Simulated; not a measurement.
# Ra (Im-3m, 1 atom in the cell): phonon inputs changed

Which inputs matter for the phonons of Ra (Im-3m, 1 atom in the cell), and which break the run?

Main program and level: unnamed code; DFT PBEsol, scalar-relativistic, plane waves, PAW.

### Step 1. The structure

It takes space group Im-3m (No. 229, cubic). The conventional cell has a = 5.148 Å, b = 5.148 Å, c = 5.148 Å, α = 90.00°, β = 90.00°, γ = 90.00°. Nearest to Ra lie 8 Ra at 4.46 Å.

### Step 2. Response at finite wavevector

Stability and thermal properties need the whole zone. Linear response on a 4×4×4 q mesh gives force constants as far as a supercell of that size would.

input.yaml reads:

```yaml
crystal:
  lattice:
    - [-2.574, 2.574, 2.574]
    - [2.574, -2.574, 2.574]
    - [2.574, 2.574, -2.574]
  atoms:
    - { symbol: Ra, position: [0.0, 0.0, 0.0] }
kpoints:
  mp_grid: { grid: [12, 12, 12] }
hamiltonian:
  xc: pbesol
scf:
  occupations: { method: methfessel_paxton, width: 0.2 }
output:
  eigenvalues: true
phonons:
  method: dfpt
  qmesh: [4, 4, 4]
  temperatures: { t_max: 400, t_step: 50 }
  qpath:
    path:
      - [[0.0, 0.0, 0.0], [0.5, -0.5, 0.5], [0.0, 0.0, 0.5], [0.0, 0.0, 0.0], [0.25, 0.25, 0.25], [0.5, -0.5, 0.5]]
      - [[0.25, 0.25, 0.25], [0.0, 0.0, 0.5]]
    npoints: 10
```

Command:

```sh
$ dft run input.yaml --threads 8 --pin off --max-ram 16384MiB --backend cpu --events-out ev --progress --plain --runs-dir out
```

Numbers of over 12 decimals in the logs are rounded to 6 here.

Log:

```text
Engine: dft, x86_64-unknown-linux-gnu
Pseudopotentials: kind: paw
Pseudopotential: Ra, paw, valence charge 20, recommended cutoff 540 eV (normal), Ra.paw
Functional definition: PBEsol
  exchange = pbesol_x
  correlation = pbesol_c
Crystal: 1 atoms, lattice volume = 68.216 Å³
Basis set: ecut = 540 eV, 1961 PW (Γ), exchange–correlation on 80×80×80 points (8 copies of the dense FFT grid, shifted against one another)
Bands: 14, of which v1, the nominal top of the filled ones, is band 10 counted from 1 (9 counted from 0)
Symmetry: 48 space group operations
k-points: 72 of 1728
Non-local potential: Ra, projectors of the file, l = 0: 3, l = 1: 3, l = 2: 3, l = 3: 3
PAW form: soft (Blöchl's): semilocal exchange-correlation on the pseudo side does not see the compensation charge
PAW frozen core: Ra, regenerated for the run's functional, and the local potential with it (the file was generated under x = pbe(κ = 0.804, μ = 0.219515), c = pbe(β = 0.066725))
PAW one-centre angular grid: Ra, 590 points (default); XC on 64 Gauss nodes
Initial density: superposition of atomic densities (chi_scale 0.1, normalization cell)
Initial wavefunctions: pseudopotential atomic-orbital guess
Functional: x = pbesol(κ = 0.804, μ = 0.123457), c = pbesol(β = 0.046)
SCF iter   1: F=—  HF=-15185.394790 eV  |F-HF|=—  |Δ(HF+E_count)|=         —  Δρ=4.79e-3  dr2=2.35e-2  ethr=3.10e-3  ⟨swp⟩=6.3  Hψ=6454  notcnv=0
preconditioner: auto → Kerker (q_TF=auto, 2.224 Å⁻¹)  [metal: Δε(μ)=0.049 eV  Ē_g=3.133 eV  σ=0.200 eV  W_gap=0.20  n_scr=12 (ndim 8)  ℏωp=6.4 eV  f_vac=0.000  D(μ)=1.17/eV (n_scr^D=12)]
SCF iter   2: F=—  HF=-15185.390620 eV  |F-HF|=—  |Δ(HF+E_count)|=   4.17e-3  S|Δr|=    0.00e0  Δρ=2.76e-3  dr2=9.46e-3  ethr=1.17e-4  ⟨swp⟩=1.5  Hψ=1623  notcnv=0
SCF iter   3: F=—  HF=-15185.388521 eV  |F-HF|=—  |Δ(HF+E_count)|=   2.10e-3  S|Δr|=    0.00e0  Δρ=7.57e-4  dr2=7.41e-4  ethr=4.73e-5  ⟨swp⟩=2.3  Hψ=1499  notcnv=0
SCF iter   4: F=—  HF=-15185.388455 eV  |F-HF|=—  |Δ(HF+E_count)|=   6.64e-5  S|Δr|=    0.00e0  Δρ=1.81e-4  dr2=1.81e-5  ethr=3.71e-6  ⟨swp⟩=2.0  Hψ=1318  notcnv=0
SCF iter   5: F=—  HF=-15185.388457 eV  |F-HF|=—  |Δ(HF+E_count)|=   1.74e-6  S|Δr|=    0.00e0  Δρ=2.21e-5  dr2=2.76e-7  ethr=9.06e-8  ⟨swp⟩=1.1  Hψ=1066  notcnv=0
SCF iter   6: F=—  HF=-15185.388457 eV  |F-HF|=—  |Δ(HF+E_count)|=   6.24e-7  S|Δr|=    0.00e0  Δρ=4.77e-6  dr2=1.18e-8  ethr=1.38e-9  ⟨swp⟩=2.7  Hψ=1770  notcnv=0
SCF iter   7: F=—  HF=-15185.388457 eV  |F-HF|=—  |Δ(HF+E_count)|=   1.21e-8  S|Δr|=    0.00e0  Δρ=8.12e-7  dr2=4.25e-10  ethr=5.91e-11  ⟨swp⟩=2.0  Hψ=1326  notcnv=0
SCF iter   8: F=—  HF=-15185.388457 eV  |F-HF|=—  |Δ(HF+E_count)|=  3.46e-11  S|Δr|=    0.00e0  Δρ=1.78e-7  dr2=2.92e-11  ethr=2.12e-12  ⟨swp⟩=2.0  Hψ=1415  notcnv=0
SCF iter   9: F=-15185.388457 eV  HF=-15185.388457 eV  |F-HF|=0.00e0  |Δ(HF+E_count)|=  1.09e-11  S|Δr|=    0.00e0  Δρ=3.13e-8  dr2=6.12e-13  ethr=1.00e-12  ⟨swp⟩=6.5  Hψ=4706  notcnv=0
SCF 1 converged in 9 iterations: F = -15185.388457 eV  dr2 = 6.12e-13
  greatest PAW one-centre occupation: 0.994 electrons in one spin orbital (limit 2), on the Ra atom at site 0 (counted from 0), in its partial waves of l = 2
NSCF: frozen V_eff on 72 k-points
NSCF: frozen V_eff on 163 k-points
DFPT response loops at q = (0, 0, 0) (fractional): preconditioner auto → Kerker (q_TF=auto, 2.224 Å⁻¹) (partly filled bands, converged f_vac=0.000); β = 1.00, the filter's whole step (`scf.mixing.beta` (0.50) is not read by the response loops under this deck's `scf.mixing.preconditioner`; to damp them name `kerker` or `kerker_dos`, under which they read `scf.mixing.beta`, and type it under 1.00, their step now; both keys bind the ground state too); Broyden in place of MSR1
NSCF: frozen V_eff on 1872 k-points
DFPT response loops at q = (0, 0, 0.25) (fractional): mixed as the last ones told, above
NSCF: frozen V_eff on 952 k-points
DFPT response loops at q = (0, 0, -0.5) (fractional): mixed as the last ones told, above
NSCF: frozen V_eff on 3456 k-points
DFPT response loops at q = (0, 0.25, 0.25) (fractional): mixed as the last ones told, above
NSCF: frozen V_eff on 524 k-points
DFPT response loops at q = (0.25, 0.25, 0.25) (fractional): mixed as the last ones told, above
NSCF: frozen V_eff on 1020 k-points
DFPT response loops at q = (0.25, 0.25, -0.25) (fractional): mixed as the last ones told, above
NSCF: frozen V_eff on 1872 k-points
DFPT response loops at q = (0.25, -0.5, -0.5) (fractional): mixed as the last ones told, above
NSCF: frozen V_eff on 326 k-points
DFPT response loops at q = (-0.5, -0.5, -0.5) (fractional): mixed as the last ones told, above
SCF converged after 9 iterations
Stability not checked: this state was not tested for a lower state beside it, because cold or Methfessel-Paxton smearing, or corrected tetrahedra, fill the levels in a way that the test cannot read (fill_not_monotonic; see scf.lower_state_search)
Free energy (F): -15185.388457 eV
Harris-Foulkes:  -15185.388457 eV  (|F-HF|=0.00e0)
Internal energy: -15185.387775 eV  (E = F + TS)
E sigma→0 (E₀):  -15185.388287 eV
Entropy (-TS):   -0.000683 eV (-0.683 meV/atom)
Fermi energy:    7.442132 eV
--- Per-component energies (eV) ---
  E_band       = -638.235954
  E_kinetic    = 323.325912
  E_local      = -3384.233294  (includes V_loc(G=0)·N_el)
  E_nonlocal   = 488.364907
  E_hartree    = 1275.037169
  E_xc         = -592.388704
  E_vxc        = -193.576399  (∫ρ·V_xc dr)
  E_paw        = -11259.828185  (= ΣΔE_a)
  E_vpaw       = -422.192324  (= ΣTr[D̂ρ^β])
  E_aug_tail   = 0.000878  (compensation charges beyond the density's cutoff)
  E_ewald      = -2035.884673
  E_core_change = 0.218214  (= ΣΔE_core)
  E_smearing   = -0.000683  (= −TS)
  E_closure    = 0.000000  (closes the sum)
  Σ components = -15185.388457   (vs F -15185.388457, Δ=0.00e0)
--- Band table (eV; the first three rows and the last of 72) ---
  k-point 0: bands = [... 6 lower, -4.8398, -4.8398, -4.8398, 4.2622, 9.5511, 9.5511, 9.5511, 11.0997]
  k-point 1: bands = [... 6 lower, -4.8856, -4.8534, -4.8402, 4.4092, 9.4067, 9.4507, 9.6842, 10.7769]
  k-point 2: bands = [... 6 lower, -5.0064, -4.8900, -4.8412, 4.8178, 9.0904, 9.0970, 10.0762, 10.6175]
  k-point 71: bands = [... 6 lower, -5.2602, -5.2602, -5.2602, 6.9544, 6.9544, 11.4356, 11.4356, 11.4356]
--- Phonons (Γ-DFPT): 1 representative perturbation + reference (Σ response iterations 3) ---
  ASR residual: 6.316e-5 → 0.000e0 eV/Å²; symmetrization residual: 7.276e-12 eV/Å²
  ASR residual per site (eV/Å²): 6.32e-5
  Γ frequencies (cm⁻¹): 0.00 0.00 0.00
--- Phonons (arbitrary-q DFPT): 8 irreducible q on the 4×4×4 mesh ---
  q = [0.0000, 0.0000, 0.0000] (star 1, of the zone-centre solve; hermiticity 3.93e-8, symmetrization 1.15e-7): -0.00 -0.00 0.00
  q = [0.0000, 0.0000, 0.2500] (star 12, 2 solved perturbations in 1446 linear systems a pass and spin channel, the states on 936 of 1728 k-point pairs; hermiticity 1.03e-11, symmetrization 1.90e-11): 11.06 29.51 39.04
  q = [0.0000, 0.0000, -0.5000] (star 6, 2 solved perturbations in 756 linear systems a pass and spin channel, the states on 476 of 1728 k-point pairs; hermiticity 3.24e-12, symmetrization 4.17e-12): 15.21 43.15 58.44
  q = [0.0000, 0.2500, 0.2500] (star 24, 2 solved perturbations in 2664 linear systems a pass and spin channel, the states on 1728 of 1728 k-point pairs; hermiticity 6.55e-6, symmetrization 8.21e-12): 26.69 41.97 53.88
  q = [0.2500, 0.2500, 0.2500] (star 2, 1 solved perturbation on 262 of 1728 k-point pairs; hermiticity 1.23e-12, symmetrization 1.52e-11): 42.20 42.20 42.20
  q = [0.2500, 0.2500, -0.2500] (star 6, 2 solved perturbations in 804 linear systems a pass and spin channel, the states on 510 of 1728 k-point pairs; hermiticity 2.77e-12, symmetrization 9.82e-12): 34.96 41.07 41.07
  q = [0.2500, -0.5000, -0.5000] (star 12, 2 solved perturbations in 1446 linear systems a pass and spin channel, the states on 936 of 1728 k-point pairs; hermiticity 1.03e-12, symmetrization 7.35e-12): 38.73 50.37 58.11
  q = [-0.5000, -0.5000, -0.5000] (star 1, 1 solved perturbation on 163 of 1728 k-point pairs; hermiticity 6.46e-13, symmetrization 9.48e-12): 58.20 58.20 58.20
  sum rule: each row above includes the acoustic sum rule's correction from the zone centre's row sums; it moved no ω² by more than (0.28 cm⁻¹)²
  mesh force constants: q→R imaginary residual 0.00e0; ASR residual 6.316e-5 → 0.000e0 eV/Å²; symmetrization residual 4.441e-16 eV/Å²
  interpolated dispersion: 62 rows × 3 modes
  density of states and harmonic sums: on the 20×20×20 q-mesh, interpolated from the force constants of a 4×4×4 supercell (no non-analytic term)
  largest difference from the sums on the solved wave vectors: F 4.32e-3 eV, S 1.48e-5 and C_V 4.01e-6 eV/K
  zero-point energy: 0.007296 eV/cell   skipped modes (ω ≤ 0): 3   left out of the sums: 1.25e-4 of the cell's modes: C_V's classical limit lies that fraction below 3 k_B per atom; for a crystal, a wire or a layer, F and S can be off by more, and a phonons.interpolated_qmesh denser along its periods is the remedy for the sampling
```

Elapsed: 1.7 min, on 8 threads of Intel Xeon Platinum 8488C (Sapphire Rapids), shared host; peak memory 5.4 GiB.

Reading the cycles: dr2 is the Hartree energy of the density residual (eV), the measure of convergence; HF is the Harris–Foulkes estimate of the energy, which meets the free energy F at convergence.

This step gave:

```yaml
volume_per_atom: 68.22 Å³
gap_on_the_k_mesh: 0 eV
sum_rule_residual_before_enforcement: 6.32e-5 eV/Å²
lowest_frequency_on_the_path: 0 cm⁻¹
highest_frequency_on_the_path_or_at_a_solved_wavevector: 58.44 cm⁻¹
mean_frequency: 39.2 cm⁻¹
debye_temperature_second_moment: 77 K
logarithmic_mean_frequency: 36.4 cm⁻¹
lowest_mode_on_the_q_mesh_acoustic_modes_at_gamma_apart: 11.06 cm⁻¹
zero_point_energy_per_atom: 7.3 meV
heat_capacity_at_300_k: 24.86 J/(mol atoms K)
vibrational_entropy_at_300_k: 68.54 J/(mol atoms K)
```

Frequencies (cm⁻¹) solved at each irreducible wavevector; negative means imaginary. Frequencies by wavevector, by row:

| q in reciprocal lattice units | star | mode 1 | mode 2 | mode 3 |
| --- | --- | --- | --- | --- |
| 0 0 0 | 1 | 0 | 0 | 0 |
| 0 0 0.25 | 12 | 11.1 | 29.5 | 39 |
| 0 0 -0.5 | 6 | 15.2 | 43.1 | 58.4 |
| 0 0.25 0.25 | 24 | 26.7 | 42 | 53.9 |
| 0.25 0.25 0.25 | 2 | 42.2 | 42.2 | 42.2 |
| 0.25 0.25 -0.25 | 6 | 35 | 41.1 | 41.1 |
| 0.25 -0.5 -0.5 | 12 | 38.7 | 50.4 | 58.1 |
| -0.5 -0.5 -0.5 | 1 | 58.2 | 58.2 | 58.2 |

Symmetry leaves 8 wavevectors to solve. The lowest mode among them, the acoustic zeros apart, lies at q = (0, 0, 0.25) and is real, 11.1 cm⁻¹.

### Step 3. Test: SCF threshold 1e-05 eV

The change under test: SCF threshold 1e-05 eV. Left out, the threshold of a response run is 1e-10 eV or tighter, since second derivatives need a tighter ground state than energies do; the typed value is looser. Against the base run the input also has a 2×2×2 q mesh and a cap on SCF iterations.

Changes to input.yaml since step 2:

```diff
@@ -13,2 +13,4 @@
   occupations: { method: methfessel_paxton, width: 0.2 }
+  max_iter: 60
+  convergence: { dr2_threshold: 1.0e-05 }
 output:
@@ -17,3 +19,3 @@
   method: dfpt
-  qmesh: [4, 4, 4]
+  qmesh: [2, 2, 2]
   temperatures: { t_max: 400, t_step: 50 }
```

Log:

```text
[...]
Crystal: 1 atoms, lattice volume = 68.216 Å³
Basis set: ecut = 540 eV, 1961 PW (Γ), exchange–correlation on 80×80×80 points (8 copies of the dense FFT grid, shifted against one another)
Bands: 14, of which v1, the nominal top of the filled ones, is band 10 counted from 1 (9 counted from 0)
Symmetry: 48 space group operations
k-points: 72 of 1728
[...]
SCF iter   1: F=—  HF=-15185.394790 eV  |F-HF|=—  |Δ(HF+E_count)|=         —  Δρ=4.79e-3  dr2=2.35e-2  ethr=3.10e-3  ⟨swp⟩=6.3  Hψ=6454  notcnv=0
[...]
SCF iter   5: F=-15185.388457 eV  HF=-15185.388457 eV  |F-HF|=7.55e-8  |Δ(HF+E_count)|=   4.29e-7  S|Δr|=    0.00e0  Δρ=2.27e-5  dr2=2.88e-7  ethr=5.00e-8  ⟨swp⟩=13.6  Hψ=10660  notcnv=0
SCF 1 converged in 5 iterations: F = -15185.388457 eV  dr2 = 2.88e-7
[...]
NSCF: frozen V_eff on 72 k-points
[...]
SCF converged after 5 iterations
[...]
Free energy (F): -15185.388457 eV
[...]
Internal energy: -15185.387775 eV  (E = F + TS)
E sigma→0 (E₀):  -15185.388287 eV
Entropy (-TS):   -0.000683 eV (-0.683 meV/atom)
Fermi energy:    7.442198 eV
[...]
--- Band table (eV; the first three rows and the last of 72) ---
  k-point 0: bands = [... 6 lower, -4.8398, -4.8398, -4.8398, 4.2623, 9.5512, 9.5512, 9.5512, 11.0997]
  k-point 1: bands = [... 6 lower, -4.8856, -4.8533, -4.8401, 4.4093, 9.4068, 9.4507, 9.6843, 10.7769]
  k-point 2: bands = [... 6 lower, -5.0063, -4.8900, -4.8411, 4.8179, 9.0905, 9.0971, 10.0763, 10.6175]
  k-point 71: bands = [... 6 lower, -5.2601, -5.2601, -5.2601, 6.9544, 6.9544, 11.4357, 11.4357, 11.4357]
[...]
ASR residual: 6.426e-2 → 0.000e0 eV/Å²; symmetrization residual: 2.365e-11 eV/Å²
  ASR residual per site (eV/Å²): 6.43e-2
  Γ frequencies (cm⁻¹): 0.00 0.00 0.00
--- Phonons (arbitrary-q DFPT): 3 irreducible q on the 2×2×2 mesh ---
[...]
interpolated dispersion: 62 rows × 3 modes
[...]
```

Run time: 18 s. Hardware: 8 threads; peak memory 2.1 GiB.

The run finished. A setting was moved off its sound value on purpose, so it serves as a test and not as the result.

The fault put into the input: an SCF threshold too loose for phonons.

(Continued in part 2 of 2.)

[Logs are printed without paths, hosts, clocks, repeated set-up lines and the standing remarks that a program may print on its own settings, such as how far it seeks lower states.]

[Hosts, paths, dates, database ids (printed as entryN), source tags and the programs' standing remarks are cut or masked in the printed files.]
